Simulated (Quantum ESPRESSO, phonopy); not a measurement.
## BP: pressure against volume, fitted and tested on a withheld row

System: BP, 1 B and 1 P in the cell, space group F-43m. From the study “BP (F-43m): a volume series of phonon spectra”.

Method: DFT PBE+D3(BJ), scalar-relativistic, plane waves, GBRV ultrasoft pseudopotentials (Quantum ESPRESSO 7.5). Settings shared by all rows: cutoff 40 Ry. The supercell is 7.9 Å across at its narrowest and was not tested against a larger one: only its own wavevectors are exact, and acoustic branches between them, with the entropy at low temperature, can be off.

Computed values, one withheld:

```csv
volume (Å³/atom),pressure (GPa)
11.089,5.48
11.261,?
11.432,-0.01
11.604,-2.47
11.775,-4.76
12.004,-7.57
```

Q: What pressure should the row at volume = 11.261 Å³/atom hold? Fit a suitable law to the other rows.

**Law.** The bulk modulus is B = −dP/d ln V, and it changes with volume, so the pressure is fitted as a parabola in u = ln(V/11.604). In symbols, P = c0 + c1 u + c2 u², with pressure in GPa.

**Fit.** Least squares on 5 rows gives c0 = -2.4756, c1 = -160.924 and c2 = 314.7.

```csv
volume (Å³/atom),u,computed,fit,computed − fit
11.089,-0.045396,5.48,5.478,0.002
11.432,-0.014933,-0.01,-0.002,-0.008
11.604,0,-2.47,-2.476,0.006
11.775,0.014629,-4.76,-4.762,0.002
12.004,0.03389,-7.57,-7.568,-0.002
```

At V = 11.604, where u = 0, the slope gives B = −dP/d ln V = 161 GPa. The fit crosses zero pressure at u = -0.0149, V = 11.43 Å³/atom.

**Prediction.** At volume = 11.261 Å³/atom, u = -0.030004, so the law predicts 2.636 GPa. The computed value is 2.64 GPa, within one unit of its last digit of the prediction. The row lies between fitted rows, so this is an interpolation. The miss is of the size of the rounding of the printed values.

Wall times in the study that this comes from, which may hold more runs than are used here (PBE+D3(BJ), BP, cutoff 40 Ry), on shared hosts:

| program | run | atoms | k-mesh | supercell | hardware | runs | wall time |
| --- | --- | --- | --- | --- | --- | --- | --- |
| Quantum ESPRESSO's pw.x | SCF | 2 | 6×6×6 | – | 8 MPI ranks of Arm Neoverse V2 | 1 | 1.2 s |
| Quantum ESPRESSO's pw.x | cell relaxation | 2 | 10×10×10 | – | 8 MPI ranks of Arm Neoverse V2 | 1 | 3.8 s |
| Quantum ESPRESSO's pw.x | SCF | 2 | 12×12×12 | – | 8 MPI ranks of Arm Neoverse V2 | 6 | 1.7 to 1.8 s each |
| Quantum ESPRESSO's d3hess.x | Hessian of the dispersion term | 2 | 12×12×12 | – | 1 thread of Arm Neoverse V2 | 6 | 1.9 to 2.1 s each |
| Quantum ESPRESSO's ph.x | phonons by linear response | 2 | 12×12×12 | – | 8 MPI ranks of Arm Neoverse V2 | 6 | 14 to 15 s each |
| Quantum ESPRESSO's pw.x | SCF | 54 in the unit cell | 3×3×3 | 3×3×3 | 4 MPI ranks of Arm Neoverse V2 | 7 | 8.3 to 12 min each |

Each time is that of one step. Some steps read the files of earlier runs, which need not all be listed here.

[Logs are printed without paths, hosts, clocks, repeated set-up lines and the standing remarks that a program may print on its own settings, such as how far it seeks lower states.]

[Hosts, paths, dates, database ids (printed as entryN), source tags and the programs' standing remarks are cut or masked in the printed files.]

[A step with changed settings may run another functional than the one named; its input shows which.]
